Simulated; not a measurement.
# The vacancy V_F in LiF (Fm-3m) at charge +1, part 2 of 2

Aim: the structure, spin and electronic states of V_F in LiF (Fm-3m) with charge +1. The model is a cell of 54 host atoms with 1 F taken out.

Plane-wave PAW DFT, PBEsol and r2SCAN; relaxation and single points of a defect supercell at fixed charge in a uniform background.

So far: The starting structure; Geometry, PBEsol.

## (3) Levels and charges at this geometry

Level of this step: plane-wave PAW DFT, PBEsol; single point of a charged defect supercell on the structure relaxed with PBEsol; PAW set soft_1.

Defect states can disperse in a cell of this size, so the energy is taken again at a 2×2×2 shifted mesh, on the relaxed structure. This run also reports how far each state near the gap is spread.

The sampling is now a 2×2×2 shifted mesh.

File qp1.point/input.yaml:

```yaml
crystal:
  checkpoint: "../qp1.relax.run"
  host: checkpoint
total_charge: 1
basis:
  ecutwfc: 420
  xc_grid: 2
hamiltonian:
  xc: pbesol
  pseudopotentials: { kind: paw, paw: { folder: soft_1 }, xc_functional: pbe }
kpoints:
  mp_grid: { grid: [2, 2, 2], shift: [0.5, 0.5, 0.5] }
scf:
  occupations: { method: fermi_dirac, width: 0.01 }
  max_iter: 80
output:
  forces: true
  eigenvalues: true
  charged_corrections:
    epsilon: 2.09
    static_epsilon: 9.46
    defect_position: [0.5, 0.5, 0.5]
  eigenstates: { localisation: true }
  populations: true
  band_densities: [{ bands: [v1, v1] }, { bands: [c1, c1] }]
  write_density: true
  write_potential: true
  volumetric_format: npy
checkpoint:
  read: "../qp1.relax.run"
  write: "../qp1.point.run"
  compress: false
  write_wavefunctions: false
  write_every: 100000
```

On the command line:

```sh
$ dft run input.yaml --threads 4 --pin off --max-ram 7536MiB --backend cpu --events-out ev --progress --plain --runs-dir out
```

Numbers of over 12 decimals in the logs are rounded to 6 here.

What it wrote:

```text
[...]
crystal.checkpoint: the structure is that of <dir>, a `relax` run, at its step 4: its result, under pbesol at a charge of 1 e; 53 atoms read, 0 with a starting moment; crystal.structure_sha256 for this input is
[...]
Crystal: 53 atoms, lattice volume = 434.138 Å³
Basis set: ecut = 420 eV, 8441 PW (Γ), exchange–correlation on 120×120×120 points (8 copies of the dense FFT grid, shifted against one another)
Bands: 184, of which v1, the nominal top of the filled ones, is band 131 counted from 1 (130 counted from 0)
Symmetry: 1 space group operations
[...]
k-points: 4 of 8 (time reversal used)
[...]
Stability of the state it starts from, as read at its close in the unpolarized treatment: not read negative (Ritz values of 1 − χ₀K, real part plus size of imaginary part, from 1.0 to 1.2, by its mixing steps under no symmetry)
[...]
iter 1 solved again at ethr=8.17e-7 eV; its pass at ethr=3.10e-3 eV (dr2=2.14e-3 eV) is discarded
[...]
SCF iter   6: F=-26379.653954 eV  HF=-26379.653954 eV  |F-HF|=7.06e-8  |Δ(HF+E_count)|=   6.05e-8  Δρ=3.22e-6  dr2=4.83e-8  ethr=3.82e-11  ⟨swp⟩=6.0  Hψ=4065  notcnv=0
SCF 1 converged in 6 iterations: F = -26379.653954 eV  dr2 = 4.83e-8
[...]
SCF converged after 6 iterations
Free energy (F): -26379.653954 eV
[...]
Internal energy: -26379.653954 eV  (E = F + TS)
E sigma→0 (E₀):  -26379.653954 eV
Fermi energy:    4.488823 eV
[...]
--- Forces (eV/Å), atoms counted from 1 ---
  atom   1  Li     0.00036436    -0.00018472    -0.00048528
  atom   2  F      0.00019457     0.00019171     0.00070111
  [... 7 atoms left out ...]
  atom  10  F      0.00000981    -0.00334423    -0.00275933
  [... 5 atoms left out ...]
  atom  16  F      0.00141668    -0.00171524     0.00013375
  [... 9 atoms left out ...]
  atom  26  F     -0.00357018    -0.00314363     0.00051233
  [... 1 atom left out ...]
  atom  28  Li     0.00136497     0.00033426     0.00681886
  [... 2 atoms left out ...]
  atom  31  F     -0.00004746    -0.00201628     0.00170303
  atom  32  Li    -0.00021307     0.00672736     0.00112998
  [... 1 atom left out ...]
  atom  34  Li    -0.00712224     0.00026492    -0.00059376
  [... 9 atoms left out ...]
  atom  44  Li     0.00635794    -0.00039527     0.00122773
  [... 1 atom left out ...]
  atom  46  Li     0.00074855    -0.00631359    -0.00002211
  [... 3 atoms left out ...]
  atom  50  Li    -0.00023788    -0.00044849    -0.00743042
  [... 3 atoms left out ...]
  max |Σ_I F_I| component: 6.01e-6 eV/Å
--- Charged-cell corrections in eV (Makov–Payne, q = +1.000 e, ε = 2.090 of the electrons, 9.460 with the ions) ---
[...]
E_corr1          = +1.314032  (monopole, q²α_M/2εL)
  F Makov-Payne    = n/a  (the rows are of the electrons' constant alone; dft place-levels tells what screens the charge)
[...]
--- Band table (eV) ---
[...]
[... further k-points left out ...]
--- Löwdin populations: 53 sites ---
  site symbol       q [e]
     0     Li      2.2160
     1      F      7.7156
  [... 7 atoms left out ...]
     9      F      7.7141
  [... 5 atoms left out ...]
    15      F      7.7141
  [... 9 atoms left out ...]
    25      F      7.7141
  [... 1 atom left out ...]
    27     Li      2.2072
  [... 2 atoms left out ...]
    30      F      7.7141
    31     Li      2.2072
  [... 1 atom left out ...]
    33     Li      2.2072
  [... 9 atoms left out ...]
    43     Li      2.2072
  [... 1 atom left out ...]
    45     Li      2.2072
  [... 3 atoms left out ...]
    49     Li      2.2072
  [... 3 atoms left out ...]
  spilling = 0.005913 (of n_electrons = 262.000000)
--- Band densities, each state counted as filled ---
  window                                       electrons  max residual (eV)  cut levels
  bands: [v1, v1]                               2.000000            4.7e-10           1
  bands: [c1, c1]                               2.000000             5.0e-4           0
```

Run time: 31 s. Hardware: 4 threads of Arm Neoverse V1, shared host; peak memory 1.7 GiB.

Under PBEsol at a 2×2×2 shifted mesh the largest force component on this structure is 0.01 eV/Å.

From eigenstates.tsv, first k-point; energies on the run's zero. The participation number counts the atoms that a state is spread over, of 53; bands count from 0.

```csv
spin,band,energy (eV),occupation,participation,largest share on,share
both,125,0.717,2.00,19.0,F35,0.09
both,126,0.717,2.00,19.1,F47,0.09
both,127,0.728,2.00,24.6,F29,0.06
both,128,0.728,2.00,24.6,F45,0.06
both,129,0.816,2.00,25.4,F51,0.06
both,130,0.816,2.00,25.4,F47,0.06
both,131,8.147,0.00,13.2,Li28,0.11
both,132,10.503,0.00,49.9,Li11,0.03
both,133,11.166,0.00,50.5,F2,0.03
both,134,11.557,0.00,47.0,F26,0.03
both,135,11.557,0.00,47.0,F33,0.03
```

Under PBEsol at the first k-point of a 2×2×2 shifted mesh, the highest filled state is spread over 25 of 53 atoms, and the lowest empty one, 7.33 eV above it, is spread over 13 of 53 atoms.

Valence electrons by atom (Löwdin), nearest atoms first, with the excess over far atoms of the same element, which can also hold differences between inequivalent host sites (the log counts sites from 0):

```csv
atom,distance from the centre (Å),electrons,excess
Li32,2.20,2.207,-0.010
Li44,2.20,2.207,-0.010
Li50,2.20,2.207,-0.010
Li34,2.20,2.207,-0.010
Li28,2.21,2.207,-0.010
Li46,2.21,2.207,-0.010
F26,2.77,7.714,-0.004
F31,2.77,7.714,-0.004
```

Smooth density of the highest filled band in the ac plane at fractional y = 0.500, through the centre, with atoms of F within 0.45 Å of it.

Values in units of 1e-2 Å⁻³, 13 rows by 16 columns, each cell a mean:
```
0.0 0.2 0.3 0.1 0.0 0.1 0.4 0.4 0.0 0.0 0.0 0.3 0.8 0.3 0.0 0.0
0.1 0.9 4.2 2.6 0.2 0.1 1.1 6.2 2.3 0.2 0.0 0.4 4.5 6.7 0.8 0.0
0.0 0.4 4.4 5.0 0.8 0.0 0.2 2.2 7.6 2.6 0.2 0.0 0.8 6.7 4.9 0.4
0.0 0.0 0.2 0.5 0.3 0.1 0.0 0.0 0.5 0.8 0.2 0.0 0.0 0.3 0.8 0.3
0.1 0.3 0.2 0.0 0.0 0.0 0.0 0.0 0.0 0.0 0.0 0.2 0.3 0.1 0.0 0.0
0.1 1.5 5.2 0.7 0.0 0.0 0.0 0.0 0.0 0.0 0.0 0.5 4.1 2.8 0.1 0.0
0.0 0.3 4.9 6.9 0.6 0.0 0.0 0.0 0.0 0.0 0.0 0.1 1.6 8.7 2.4 0.1
0.0 0.0 0.4 2.4 1.0 0.1 0.0 0.0 0.0 0.0 0.0 0.0 0.1 1.5 1.9 0.3
0.0 0.1 0.0 0.1 0.1 0.0 0.1 0.1 0.0 0.0 0.0 0.1 0.1 0.1 0.1 0.1
0.2 1.4 1.8 0.2 0.0 0.1 0.9 2.2 0.3 0.0 0.0 0.3 1.1 1.1 0.2 0.0
0.1 1.8 9.4 4.6 0.4 0.0 0.6 6.3 7.1 1.3 0.1 0.2 3.1 7.9 1.9 0.1
0.0 0.1 1.5 5.1 1.1 0.1 0.0 0.2 2.9 2.1 0.2 0.0 0.5 2.3 1.3 0.2
0.0 0.0 0.0 0.3 0.2 0.0 0.0 0.0 0.1 0.2 0.1 0.0 0.0 0.1 0.1 0.0
```
Columns run along a (8.5 Å), rows up along c (8.5 Å). Atoms in or near the plane, at fractional coordinates: F at (0.17, 0.17), F at (0.17, 0.50), F at (0.17, 0.83), F at (0.50, 0.17), F at (0.50, 0.83), F at (0.83, 0.17), F at (0.83, 0.50), F at (0.83, 0.83).

Smooth density of the lowest empty band in the ac plane at fractional y = 0.500, through the centre, with atoms of F within 0.45 Å of it.

Ten steps, logarithmic in the rise over the least value, from '0' (0.00 Å⁻³) to '9' (0.14 Å⁻³), each cell a mean:
```
222100000122221100000112
233310000023322100000011
124520000014532100011001
113566101036631100022100
000389412228950000012100
000156324543651000000000
000001256665420000000000
000013567887754210000000
100014578898876420001111
210112578999988640101221
223364478999998752553322
234688468999999874696532
223468447899999875386432
222213226789999986423122
111100014678999886520001
000000002467888876421000
000000000124677764210000
000000000024445552341000
000110000038842331696000
000221000116861110586210
100121000124631000135531
110000000123430000003432
211000000122321000001232
221100000122222100001122
```
Columns run along a (8.5 Å), rows up along c (8.5 Å). Atoms in or near the plane, at fractional coordinates: F at (0.17, 0.17), F at (0.17, 0.50), F at (0.17, 0.83), F at (0.50, 0.17), F at (0.50, 0.83), F at (0.83, 0.17), F at (0.83, 0.50), F at (0.83, 0.83).

Electrostatic potential energy in the ac plane at fractional y = 0.500, through the centre, with atoms of F within 0.45 Å of it. With pseudopotentials it is smooth inside the atoms' cores, unlike the true potential.

Ten even steps from '0' (-40 eV) to '9' (7 eV), each cell a mean:
```
999999999999999999999999
998799999987999999768999
995237999942489999413799
995002899940039999500389
998300699972017999820179
999843799997437999985489
999999999999999999999999
999999999999999999999999
999999999999999999999999
998789999999999999779999
995126999999999998313899
996002899999999999400499
999401699999999999720289
999954799999999999984489
999999999999999999999999
999999999999999999999999
999999999999999999999999
998789999976899999668999
994128999941269998302799
995002899950028999400399
998301799994117999830279
999854899999658999986589
999999999999999999999999
999999999999999999999999
```
Columns run along a (8.5 Å; values clipped at the 3rd and 97th percentile), rows up along c (8.5 Å). Atoms in or near the plane, at fractional coordinates: F at (0.17, 0.17), F at (0.17, 0.50), F at (0.17, 0.83), F at (0.50, 0.17), F at (0.50, 0.83), F at (0.83, 0.17), F at (0.83, 0.50), F at (0.83, 0.83).

## (4) Single point, r2SCAN

r2SCAN on the same structure is run to see how far the result rests on the functional, though not on the errors that semilocal functionals share; the sampling changes too, to one point at (¼, ¼, ¼), so differences hold both changes.

The sampling is now one point at (¼, ¼, ¼).

File qp1.r2scan/input.yaml:

```yaml
crystal:
  checkpoint: "../qp1.relax.run"
  host: checkpoint
total_charge: 1
basis:
  ecutwfc: 500
  xc_grid: 2
hamiltonian:
  xc: r2scan
  pseudopotentials: { kind: paw, paw: { folder: soft_1 } }
kpoints:
  mp_grid: { grid: [1, 1, 1], shift: [0.25, 0.25, 0.25] }
scf:
  occupations: { method: fermi_dirac, width: 0.01 }
  max_iter: 80
output:
  forces: true
  eigenvalues: true
  charged_corrections:
    epsilon: 2.09
    static_epsilon: 9.46
    defect_position: [0.5, 0.5, 0.5]
checkpoint:
  write: "../qp1.r2scan.run"
  compress: false
  write_wavefunctions: false
  write_every: 100000
```

What it wrote:

```text
[...]
Crystal: 53 atoms, lattice volume = 434.138 Å³
Basis set: ecut = 500 eV, 11017 PW (Γ), exchange–correlation on 128×128×128 points (8 copies of the dense FFT grid, shifted against one another)
Bands: 184, of which v1, the nominal top of the filled ones, is band 131 counted from 1 (130 counted from 0)
Symmetry: 1 space group operations
[...]
k-points: 1
[...]
SCF iter   1: F=—  HF=-26677.266872 eV  |F-HF|=—  |Δ(HF+E_count)|=         —  Δρ=6.30e-2  dr2=9.17e0  dr2_τ=7.36e-1  ethr=3.10e-3  ⟨swp⟩=6.0  Hψ=805  notcnv=0  defer=17
[...]
SCF iter   3: F=—  HF=-26687.536218 eV  |F-HF|=—  |Δ(HF+E_count)|=    2.89e0  Δρ=3.76e-3  dr2=5.34e-2  dr2_τ=2.60e-3  ethr=1.21e-3  ⟨swp⟩=3.0  Hψ=289  notcnv=0  defer=12
[...]
atom   1  Li     0.00031700    -0.00041551    -0.00045481
  atom   2  F      0.00231547     0.00265504     0.00248561
  [... 7 atoms left out ...]
  atom  10  F     -0.00014165    -0.00836486    -0.00858614
  [... 5 atoms left out ...]
  atom  16  F      0.01003995    -0.00951904    -0.00001756
  [... 9 atoms left out ...]
  atom  26  F     -0.00904781    -0.00815229     0.00011436
  [... 1 atom left out ...]
  atom  28  Li    -0.00016386    -0.00160810    -0.00273062
  [... 2 atoms left out ...]
  atom  31  F      0.00007877    -0.00981410     0.00997076
  atom  32  Li    -0.00185294    -0.00210850    -0.00006791
  [... 1 atom left out ...]
  atom  34  Li     0.00240954     0.00120302     0.00098877
  [... 9 atoms left out ...]
  atom  44  Li    -0.00289136    -0.00237271     0.00003752
  [... 1 atom left out ...]
  atom  46  Li     0.00206299     0.00348285     0.00158319
  [... 3 atoms left out ...]
  atom  50  Li     0.00103433     0.00045092     0.00179289
  [... 3 atoms left out ...]
  max |Σ_I F_I| component: 1.53e-2 eV/Å
[...]
E_corr1          = +1.314032  (monopole, q²α_M/2εL)
[...]
--- Band table (eV) ---
[...]
[key lines of the parts left out:]
SCF converged after 9 iterations
Free energy (F): -26687.551637 eV
Fermi energy:    4.245313 eV
```

The job ended after 12 s (4 threads; peak memory 0.98 GiB).

Under r2SCAN at one point at (¼, ¼, ¼) the largest force component on this structure is 0.01 eV/Å. Filled and empty levels lie 7.90 eV apart, against 7.33 eV under PBEsol at the same k-points.

From the caveats of place-levels on the PBEsol run of this state at a 2×2×2 shifted mesh, each cut to its opening words:

- charge +1: its alignment with the host at atomic sites is doubtful: the cell is too small to show whether the defect's potential has decayed: take a larger one

## (5) Outcome

| Quantity | Value |
| --- | --- |
| charge | +1 |
| total moment | none, the run has no spin polarisation |
| energy gained in the first finished relaxation of this state as set up | 1.48 eV, from the randomly displaced start |
| largest displacement from the ideal sites (PBEsol) | 0.20 Å |
| atoms nearest to the centre (PBEsol) | Li 2.20, Li 2.20, Li 2.20, Li 2.20, Li 2.21, Li 2.21 Å |
| correction by place-levels, image charge and alignment (PBEsol) | 0.11 eV |
| highest filled state at the first k-point | spread over 25 of 53 atoms |
| lowest empty state at the first k-point | 7.33 eV above it, spread over 13 of 53 atoms |

**Reading.** At charge +1 the cell relaxes by 1.48 eV from its start (a figure that depends in part on that start) in its first finished relaxation; after the last one (PBEsol) atoms stand up to 0.20 Å from the ideal sites; at the first k-point the highest filled state is spread over 25 of 53 atoms and the lowest empty one lies 7.33 eV above it. place-levels (PBEsol) holds charge +1 at 0 μB, and puts (+1/0) at 6.04 eV above the valence top, with a gap of 9.06 eV. The energy fell by 1.478 eV from the randomly displaced start; against the sites as typed, Li50 ends farthest off, by 0.20 Å, once the mean shift is taken out. Against a neutral run at the same places, place-levels reads the difference in charge as narrow (0.68 Å where it is widest against the cell, wide from 1.20 Å); the carrier so read can be that of either run. Keep in mind: the images are only 8.5 Å apart; PBEsol makes the gap too small and tends to spread out bound carriers.

[Logs are printed without paths, hosts, clocks, repeated set-up lines and the standing remarks that a program may print on its own settings, such as how far it seeks lower states.]

[Hosts, paths, dates, database ids (printed as entryN), source tags and the programs' standing remarks are cut or masked in the printed files.]

[A defect's name tells the site on which it was built; relaxed atoms can leave that site.]

[For some hosts the program warned that the k-mesh of the response run may be too coarse for force constants and the static dielectric constant; such warnings are not shown here.]
